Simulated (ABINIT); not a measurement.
# Li3OBr (Pm-3m): G0W0 in ABINIT against the bands in the self-energy

How does the gap of Li3OBr (Pm-3m) converge in the bands in the self-energy?

Method: LDA and many-body steps on it, plane waves, in ABINIT 10.8.3.

**1. Starting point**

The structure is cubic, space group Pm-3m (No. 221). The conventional cell has a = 3.949 Å, b = 3.949 Å, c = 3.949 Å, α = 90.00°, β = 90.00°, γ = 90.00°. Nearest to Li lie 2 O at 1.97 Å and 8 Li at 2.79 Å and 4 Br at 2.79 Å. Nearest to Br lie 12 Li at 2.79 Å. Nearest to O lie 6 Li at 1.97 Å. Farther neighbours and most contacts between anions are not listed.

The cell and positions are those that the Materials Project relaxed with its own functionals (PBE, PBE+U or r2SCAN), kept fixed.

**2. Screening, 2×2×2 mesh, 111 bands, screening to 176.9 eV**

This step: ABINIT 10.8.3; RPA screening on LDA, plane waves, norm-conserving pseudopotentials.

The RPA dielectric matrix is built and inverted for each q.

The input, run.abi:

```
acell 3*1.0 Angstrom
rprim 
  3.948643000000 0.000000000000 0.000000000000
  0.000000000000 3.948643000000 0.000000000000
  0.000000000000 0.000000000000 3.948643000000
ntypat 3
znucl 3 35 8
natom 5
typat 1 1 1 2 3
xred 
  0.500000000000 0.000000000000 0.000000000000
  0.000000000000 0.000000000000 0.500000000000
  0.000000000000 0.500000000000 0.000000000000
  0.500000000000 0.500000000000 0.500000000000
  0.000000000000 0.000000000000 0.000000000000
pp_dirpath "pseudos"
pseudos "Li.upf, Br.upf, O.upf"
ecut 36
ngkpt 2 2 2
nshiftk 1
shiftk 0 0 0
kptopt 1
chksymbreak 0
istwfk *1
occopt 1
irdwfk 1
optdriver 3
nband 111
ecuteps 6.5
inclvkb 2
awtr 1
symchi 1
indata_prefix "in"
outdata_prefix "out"
tmpdata_prefix "tmp"
```

Launch:

```sh
$ OMP_NUM_THREADS=1 mpirun -n 4 abinit run.abi > log
```

Output:

```text
.Version 10.8.3 of ABINIT. v10.8.2 released Aug 2026.

 Symmetries : space group Pm -3 m (#221); Bravais cP (primitive cubic)
[... echo of the input left out ...]
== DATASET  1 ==================================================================
-   mpi_nproc: 4, omp_nthreads: 1 (-1 if OMP is not activated)

--- !DatasetInfo
iteration_state: {dtset: 1, }
dimensions: {natom: 5, nkpt: 4, mband: 111, nsppol: 1, nspinor: 1, nspden: 1, mpw: 4337, }
cutoff_energies: {ecut:  36.0, pawecutdg:  -1.0, }
electrons: {nelect:   2.20000000E+01, charge:   0.00000000E+00, occopt:   1.00000000E+00, tsmear:   1.00000000E-02, }

 SCREENING: Calculation of the susceptibility and dielectric matrices

 Based on a program developped by R.W. Godby, V. Olevano, G. Onida, and L. Reining.
 Incorporated in ABINIT by V. Olevano, G.-M. Rignanese, and M. Torrent.
.Using double precision arithmetic ; gwpc =  8

[... cell and pseudopotentials left out ...]
--------------------------------------------------------------------------------

 ==== K-mesh for the wavefunctions ====
 Number of points in the irreducible wedge :     4
[... list of points left out ...]
 Together with 48 symmetry operations and time-reversal symmetry
 yields     8 points in the full Brillouin Zone.

 ==== Q-mesh for the screening function ====
 Number of points in the irreducible wedge :     4
[... list of points left out ...]
 Together with 48 symmetry operations and time-reversal symmetry
 yields     8 points in the full Brillouin Zone.

 setmesh: FFT mesh size selected  =    30x   30x   30
          total number of points  =        27000

 vcoul_init : cutoff-mode = AUXILIARY_FUNCTION
 q-points for optical limit:   1
     1)      0.000010    0.000020    0.000030

- screening: taking advantage of time-reversal symmetry
- Maximum band index for partially occupied states nbvw = 11
- Remaining bands to be divided among processors   nbcw = 100
- Number of bands treated by each node ~25

 Number of electrons calculated from density =   22.0000; Expected =   22.0000
 average of density, n =  0.052952
 r_s =    1.6520
 omega_plasma =   22.1971 [eV]

 calculating chi0 at frequencies [eV] :
  1    0.000000E+00    0.000000E+00
  2    0.000000E+00    2.219713E+01

--------------------------------------------------------------------------------
  q-point number  1        q = ( 0.000000, 0.000000, 0.000000) [r.l.u.]
--------------------------------------------------------------------------------
[... chi0 elements left out ...]
 For q-point:  0.000010 0.000020 0.000030
  dielectric constant =   4.4820
  dielectric constant without local fields =   5.0487

  Average fulfillment of the sum rule on Im[epsilon] for q-point    1 :     72.37  [%]
[... wings left out ...]
  q-point number  2        q = ( 0.500000, 0.000000, 0.000000) [r.l.u.]
--------------------------------------------------------------------------------
[... chi0 elements left out ...]
  Average fulfillment of the sum rule on Im[epsilon] for q-point    2 :     78.52  [%]

 [... 2 further q-points ...]
```

Wall time 14 s (4 MPI ranks of Arm Neoverse N1, shared host); peak memory 0.68 GiB; 56 s of CPU time.

Numbers from this step:

- ε∞ with local fields, on this mesh, along the program's q direction: 4.482
- the same without local fields: 5.049
- plasma frequency: 22.20 eV
- plane waves in the screening matrix: 341

Local fields lower ε∞ by 11 %. On a Γ-centred mesh this coarse the value itself is usually too large, while a short band sum pulls it down.

**3. 19 bands**

This step: G0W0 on LDA, plane waves, norm-conserving pseudopotentials.

Edit run.abi of step 2 so:

```diff
@@ -26,8 +26,17 @@
 irdwfk 1
-optdriver 3
-nband 111
+optdriver 4
+nband 19
+gwcalctyp 0
+ecutsigx 36
+symsigma 1
+nkptgw 2
+kptgw 
+  0.5000000000 0.5000000000 0.0000000000
+  0.0000000000 0.0000000000 0.0000000000
+bdgw 
+  10 13
+  9 14
 ecuteps 6.5
-inclvkb 2
-awtr 1
-symchi 1
+irdscr 1
+ppmodel 1
 indata_prefix "in"
```

Output:

```text
.Version 10.8.3 of ABINIT. v10.8.2 released Aug 2026.

 Symmetries : space group Pm -3 m (#221); Bravais cP (primitive cubic)
[... echo of the input left out ...]
== DATASET  1 ==================================================================
-   mpi_nproc: 4, omp_nthreads: 1 (-1 if OMP is not activated)

--- !DatasetInfo
iteration_state: {dtset: 1, }
dimensions: {natom: 5, nkpt: 4, mband: 19, nsppol: 1, nspinor: 1, nspden: 1, mpw: 4337, }
cutoff_energies: {ecut:  36.0, pawecutdg:  -1.0, }
electrons: {nelect:   2.20000000E+01, charge:   0.00000000E+00, occopt:   1.00000000E+00, tsmear:   1.00000000E-02, }

 SIGMA: Calculation of the GW corrections

 Based on a program developped by R.W. Godby, V. Olevano, G. Onida, and L. Reining.
 Incorporated in ABINIT by V. Olevano, G.-M. Rignanese, and M. Torrent.
.Using double precision arithmetic ; gwpc =  8

[... cell and pseudopotentials left out ...]
--------------------------------------------------------------------------------

 ==== K-mesh for the wavefunctions ====
 Number of points in the irreducible wedge :     4
[... list of points left out ...]
 Together with 48 symmetry operations and time-reversal symmetry
 yields     8 points in the full Brillouin Zone.

 ==== Q-mesh for screening function ====
 Number of points in the irreducible wedge :     4
[... list of points left out ...]
 Together with 48 symmetry operations and time-reversal symmetry
 yields     8 points in the full Brillouin Zone.

 vcoul_init : cutoff-mode = AUXILIARY_FUNCTION
 q-points for optical limit:   1
     1)      0.000010    0.000020    0.000030
 setmesh: FFT mesh size selected  =    45x   45x   45
          total number of points  =        91125

 Number of electrons calculated from density =   22.0000; Expected =   22.0000
 average of density, n =  0.052952
 r_s =    1.6520
 omega_plasma =   22.1971 [eV]

 === KS Band Gaps ===
  >>>> For spin  1
   Minimum direct gap =   4.2527 [eV], located at k-point      :   0.5000  0.5000  0.0000
   Fundamental gap    =   4.2527 [eV], Top of valence bands at :   0.5000  0.5000  0.0000
                                       Bottom of conduction at :   0.5000  0.5000  0.0000
 SIGMA fundamental parameters:
 PLASMON POLE MODEL  1
 number of plane-waves for SigmaX                 4337
 number of plane-waves for SigmaC and W            341
 number of plane-waves for wavefunctions          4337
 number of bands                                    19
 number of independent spin polarizations            1
 number of spinorial components                      1
 number of k-points in IBZ                           4
 number of q-points in IBZ                           4
 number of symmetry operations                      48
 number of k-points in BZ                            8
 number of q-points in BZ                            8
 number of frequencies for dSigma/dE                 9
 frequency step for dSigma/dE [eV]                0.25
 number of omega for Sigma on real axis              0
 max omega for Sigma on real axis  [eV]           0.00
 zcut for avoiding poles [eV]                     0.10

 EPSILON^-1 parameters (SCR file):
 dimension of the eps^-1 matrix on file            341
 dimension of the eps^-1 matrix used               341
 number of plane-waves for wavefunctions          4337
 number of bands                                   111
 number of q-points in IBZ                           4
 number of frequencies                               2
 number of real frequencies                          1
 number of imag frequencies                          1

 matrix elements of self-energy operator (all in [eV])

 Perturbative Calculation

--- !SelfEnergy_ee
iteration_state: {dtset: 1, }
kpoint     : [   0.500,    0.500,    0.000, ]
spin       : 1
KS_gap     :    4.253
QP_gap     :    5.877
Delta_QP_KS:    1.624
data: !SigmaeeData |
     Band     E0 <VxcDFT>   SigX SigC(E0)      Z dSigC/dE  Sig(E)    E-E0       E
       10   1.879 -17.936 -22.847   5.352   0.779  -0.283 -17.592   0.344   2.223
       11   1.879 -17.936 -22.847   5.352   0.779  -0.283 -17.592   0.344   2.223
       12   6.132  -8.594  -3.577  -2.709   0.853  -0.173  -6.625   1.968   8.100
       13   7.831 -10.111  -5.108  -2.471   0.849  -0.177  -7.960   2.151   9.981

--- !SelfEnergy_ee
iteration_state: {dtset: 1, }
kpoint     : [   0.000,    0.000,    0.000, ]
spin       : 1
KS_gap     :    4.876
QP_gap     :    6.425
Delta_QP_KS:    1.548
data: !SigmaeeData |
     Band     E0 <VxcDFT>   SigX SigC(E0)      Z dSigC/dE  Sig(E)    E-E0       E
        9   1.464 -16.850 -21.555   5.105   0.787  -0.270 -16.535   0.315   1.779
       10   1.464 -16.850 -21.555   5.105   0.787  -0.270 -16.535   0.315   1.779
       11   1.464 -16.850 -21.555   5.105   0.787  -0.270 -16.535   0.315   1.779
       12   6.340 -10.237  -5.215  -2.810   0.842  -0.187  -8.374   1.863   8.204
       13   8.012  -8.680  -3.736  -2.436   0.857  -0.167  -6.531   2.149  10.161
       14   8.012  -8.680  -3.736  -2.436   0.857  -0.167  -6.531   2.149  10.161

== END DATASET(S) ==============================================================
================================================================================

 -outvars: echo values of variables after computation  --------
           etotal      0.0000000000E+00
            nband          19
             nkpt           4
          spgroup         221
 [... the other variables as echoed above ...]

 Calculation completed.
```

Elapsed: 6.7 s, on 4 MPI ranks; peak memory 0.63 GiB; 26 s of CPU time.

Numbers from this step:

* G0W0 gap on the points computed: 5.877 eV
* starting gap on the mesh: 4.253 eV
* k of the valence top: 0.5, 0.5, 0
* k of the conduction bottom: 0.5, 0.5, 0
* Z at the valence top: 0.779
* Z at the conduction bottom: 0.853
* least direct G0W0 gap on the computed points: 5.877 eV

**4. 36 bands**

The self-energy is evaluated for the states that the input lists, and the levels follow from it, in one-shot runs by the linearised quasiparticle equation.

Edit run.abi of step 3 so:

```diff
@@ -27,3 +27,3 @@
 optdriver 4
-nband 19
+nband 36
 gwcalctyp 0
```

Output:

```text
.Version 10.8.3 of ABINIT. v10.8.2 released Aug 2026.

 Symmetries : space group Pm -3 m (#221); Bravais cP (primitive cubic)
[... echo of the input left out ...]
== DATASET  1 ==================================================================
-   mpi_nproc: 4, omp_nthreads: 1 (-1 if OMP is not activated)

--- !DatasetInfo
iteration_state: {dtset: 1, }
dimensions: {natom: 5, nkpt: 4, mband: 36, nsppol: 1, nspinor: 1, nspden: 1, mpw: 4337, }
cutoff_energies: {ecut:  36.0, pawecutdg:  -1.0, }
electrons: {nelect:   2.20000000E+01, charge:   0.00000000E+00, occopt:   1.00000000E+00, tsmear:   1.00000000E-02, }

 SIGMA: Calculation of the GW corrections

 Based on a program developped by R.W. Godby, V. Olevano, G. Onida, and L. Reining.
 Incorporated in ABINIT by V. Olevano, G.-M. Rignanese, and M. Torrent.
.Using double precision arithmetic ; gwpc =  8

[... cell and pseudopotentials left out ...]
--------------------------------------------------------------------------------

 ==== K-mesh for the wavefunctions ====
 Number of points in the irreducible wedge :     4
[... list of points left out ...]
 Together with 48 symmetry operations and time-reversal symmetry
 yields     8 points in the full Brillouin Zone.

 ==== Q-mesh for screening function ====
 Number of points in the irreducible wedge :     4
[... list of points left out ...]
 Together with 48 symmetry operations and time-reversal symmetry
 yields     8 points in the full Brillouin Zone.

 vcoul_init : cutoff-mode = AUXILIARY_FUNCTION
 q-points for optical limit:   1
     1)      0.000010    0.000020    0.000030
 setmesh: FFT mesh size selected  =    45x   45x   45
          total number of points  =        91125

 Number of electrons calculated from density =   22.0000; Expected =   22.0000
[...]
number of omega for Sigma on real axis              0
 max omega for Sigma on real axis  [eV]           0.00
 zcut for avoiding poles [eV]                     0.10

 EPSILON^-1 parameters (SCR file):
 dimension of the eps^-1 matrix on file            341
 dimension of the eps^-1 matrix used               341
 number of plane-waves for wavefunctions          4337
 number of bands                                   111
 number of q-points in IBZ                           4
 number of frequencies                               2
 number of real frequencies                          1
 number of imag frequencies                          1

 matrix elements of self-energy operator (all in [eV])

 Perturbative Calculation

--- !SelfEnergy_ee
iteration_state: {dtset: 1, }
kpoint     : [   0.500,    0.500,    0.000, ]
spin       : 1
KS_gap     :    4.253
QP_gap     :    5.817
Delta_QP_KS:    1.564
data: !SigmaeeData |
     Band     E0 <VxcDFT>   SigX SigC(E0)      Z dSigC/dE  Sig(E)    E-E0       E
       10   1.879 -17.936 -22.847   4.743   0.772  -0.296 -18.066  -0.130   1.750
       11   1.879 -17.936 -22.847   4.743   0.772  -0.296 -18.066  -0.130   1.750
       12   6.132  -8.594  -3.577  -3.311   0.841  -0.189  -7.159   1.435   7.567
[...]
--- !SelfEnergy_ee
iteration_state: {dtset: 1, }
kpoint     : [   0.000,    0.000,    0.000, ]
spin       : 1
KS_gap     :    4.876
QP_gap     :    6.513
Delta_QP_KS:    1.636
data: !SigmaeeData |
     Band     E0 <VxcDFT>   SigX SigC(E0)      Z dSigC/dE  Sig(E)    E-E0       E
[...]
13   8.012  -8.680  -3.736  -3.310   0.837  -0.194  -7.312   1.369   9.381
       14   8.012  -8.680  -3.736  -3.310   0.837  -0.194  -7.312   1.369   9.381

== END DATASET(S) ==============================================================
================================================================================

 -outvars: echo values of variables after computation  --------
           etotal      0.0000000000E+00
            nband          36
             nkpt           4
          spgroup         221
 [... the other variables as echoed above ...]

 Calculation completed.
```

The job ended after 8.5 s (4 MPI ranks; peak memory 0.63 GiB).

Numbers from this step:

| Quantity | Value |
| --- | --- |
| G0W0 gap on the points computed | 5.817 eV |
| starting gap on the mesh | 4.253 eV |
| k of the valence top | 0.5, 0.5, 0 |
| k of the conduction bottom | 0.5, 0.5, 0 |
| Z at the valence top | 0.772 |
| Z at the conduction bottom | 0.841 |
| least direct G0W0 gap on the computed points | 5.817 eV |

The gap on the mesh goes from 4.25 eV to 5.82 eV, a correction of +1.56 eV.

**5. 69 bands**

Edit run.abi of step 4 so:

```diff
@@ -27,3 +27,3 @@
 optdriver 4
-nband 36
+nband 69
 gwcalctyp 0
```

Output:

```text
.Version 10.8.3 of ABINIT. v10.8.2 released Aug 2026.

 Symmetries : space group Pm -3 m (#221); Bravais cP (primitive cubic)
[... echo of the input left out ...]
== DATASET  1 ==================================================================
-   mpi_nproc: 4, omp_nthreads: 1 (-1 if OMP is not activated)

--- !DatasetInfo
iteration_state: {dtset: 1, }
dimensions: {natom: 5, nkpt: 4, mband: 69, nsppol: 1, nspinor: 1, nspden: 1, mpw: 4337, }
cutoff_energies: {ecut:  36.0, pawecutdg:  -1.0, }
[...]
Band     E0 <VxcDFT>   SigX SigC(E0)      Z dSigC/dE  Sig(E)    E-E0       E
[...]
13   8.012  -8.680  -3.736  -3.656   0.833  -0.201  -7.607   1.073   9.085
       14   8.012  -8.680  -3.736  -3.656   0.833  -0.201  -7.607   1.073   9.085

== END DATASET(S) ==============================================================
================================================================================

 -outvars: echo values of variables after computation  --------
           etotal      0.0000000000E+00
            nband          69
             nkpt           4
          spgroup         221
 [... the other variables as echoed above ...]

 Calculation completed.
```

Run time: 13 s. Hardware: 4 MPI ranks; peak memory 0.64 GiB.

Numbers from this step:

```yaml
g0w0_gap_on_the_points_computed: 5.917 eV
starting_gap_on_the_mesh: 4.253 eV
k_of_the_valence_top: 0.5, 0.5, 0
k_of_the_conduction_bottom: 0.5, 0.5, 0
least_direct_g0w0_gap_on_the_computed_points: 5.917 eV
```

Against the run before, the gap moves by +0.100 eV.

**6. 111 bands**

Edit run.abi of step 5 so:

```diff
@@ -27,3 +27,3 @@
 optdriver 4
-nband 69
+nband 111
 gwcalctyp 0
```

Output:

```text
.Version 10.8.3 of ABINIT. v10.8.2 released Aug 2026.

 Symmetries : space group Pm -3 m (#221); Bravais cP (primitive cubic)
[... echo of the input left out ...]
== DATASET  1 ==================================================================
-   mpi_nproc: 4, omp_nthreads: 1 (-1 if OMP is not activated)

--- !DatasetInfo
iteration_state: {dtset: 1, }
dimensions: {natom: 5, nkpt: 4, mband: 111, nsppol: 1, nspinor: 1, nspden: 1, mpw: 4337, }
cutoff_energies: {ecut:  36.0, pawecutdg:  -1.0, }
[...]
Band     E0 <VxcDFT>   SigX SigC(E0)      Z dSigC/dE  Sig(E)    E-E0       E
[...]
13   8.012  -8.680  -3.736  -3.756   0.832  -0.202  -7.692   0.989   9.001
       14   8.012  -8.680  -3.736  -3.756   0.832  -0.202  -7.692   0.989   9.001

== END DATASET(S) ==============================================================
================================================================================

 -outvars: echo values of variables after computation  --------
           etotal      0.0000000000E+00
            nband         111
             nkpt           4
          spgroup         221
 [... the other variables as echoed above ...]

 Calculation completed.
```

The job ended after 18 s (4 MPI ranks; peak memory 0.71 GiB).

Numbers from this step:

```
G0W0 gap on the points computed              : 6.012 eV
starting gap on the mesh                     : 4.253 eV
k of the valence top                         : 0.5, 0.5, 0
k of the conduction bottom                   : 0.5, 0.5, 0
least direct G0W0 gap on the computed points : 6.012 eV
```

Against the run before, the gap moves by +0.095 eV.

**7. Side by side**

Times are wall times on 4 MPI ranks of Arm Neoverse N1, shared host, good to a factor of about two. A run's time includes the screening step that it read.

```
      run   mesh  bands  screening cutoff (eV)  DFT gap (eV)  gap on the mesh (eV)  direct (eV)  ε∞ used  time
 19 bands  2×2×2     19                  176.9         4.253                 5.877        5.877     4.48  21 s
 36 bands  2×2×2     36                  176.9         4.253                 5.817        5.817     4.48  23 s
 69 bands  2×2×2     69                  176.9         4.253                 5.917        5.917     4.48  27 s
111 bands  2×2×2    111                  176.9         4.253                 6.012        6.012     4.48  32 s
```

**8. Outcome**

```yaml
19_bands: 5.877 eV
36_bands: 5.817 eV
69_bands: 5.917 eV
111_bands: 6.012 eV
known_limits: not at the basis limit; no spin-orbit coupling; coarse k mesh
```

In words: The setting moved: bands in the self-energy. From 19 bands to 111 bands the gap moves by +0.13 eV, not steadily: it passes through 5.82 eV. The last step still moves it by +0.095 eV. Bands and screening cutoff are coupled, so a series along one setting does not show full convergence. Bands and cutoff are finite, so the gap is not at the basis limit. The miss can reach some tenths of an eV and take either sign; the mesh is an error of its own. In the G0W0 runs levels were corrected at 2 k points alone, so a gap called «on the mesh» is the least over those, and an edge elsewhere would be missed. The 2×2×2 mesh is coarse for this cell, which bears on the long-range parts of exchange and screening. The many-body steps are scalar-relativistic: spin-orbit coupling is not in them.

[Paths, hosts, dates, memory and timing lines, banners, echoed tables and standing remarks are left out of the program output.]

[Logs are printed without paths, hosts, clocks, repeated set-up lines and the standing remarks that a program may print on its own settings, such as how far it seeks lower states.]

[Runs of the session that timed out or met a known fault of the program may be left out.]

[Hosts, paths, dates, database ids (printed as entryN), source tags and the programs' standing remarks are cut or masked in the printed files.]

[G0W0 gaps are taken among the corrected bands and points alone; a level outside them can change the order at an edge.]

[Where the unnamed code stands beside ABINIT at settings called matched, ABINIT's density can come from a denser mesh and the files from another edition; pairs whose starting gaps differed by over 0.03 eV were left out, so agreement reads better than it is.]
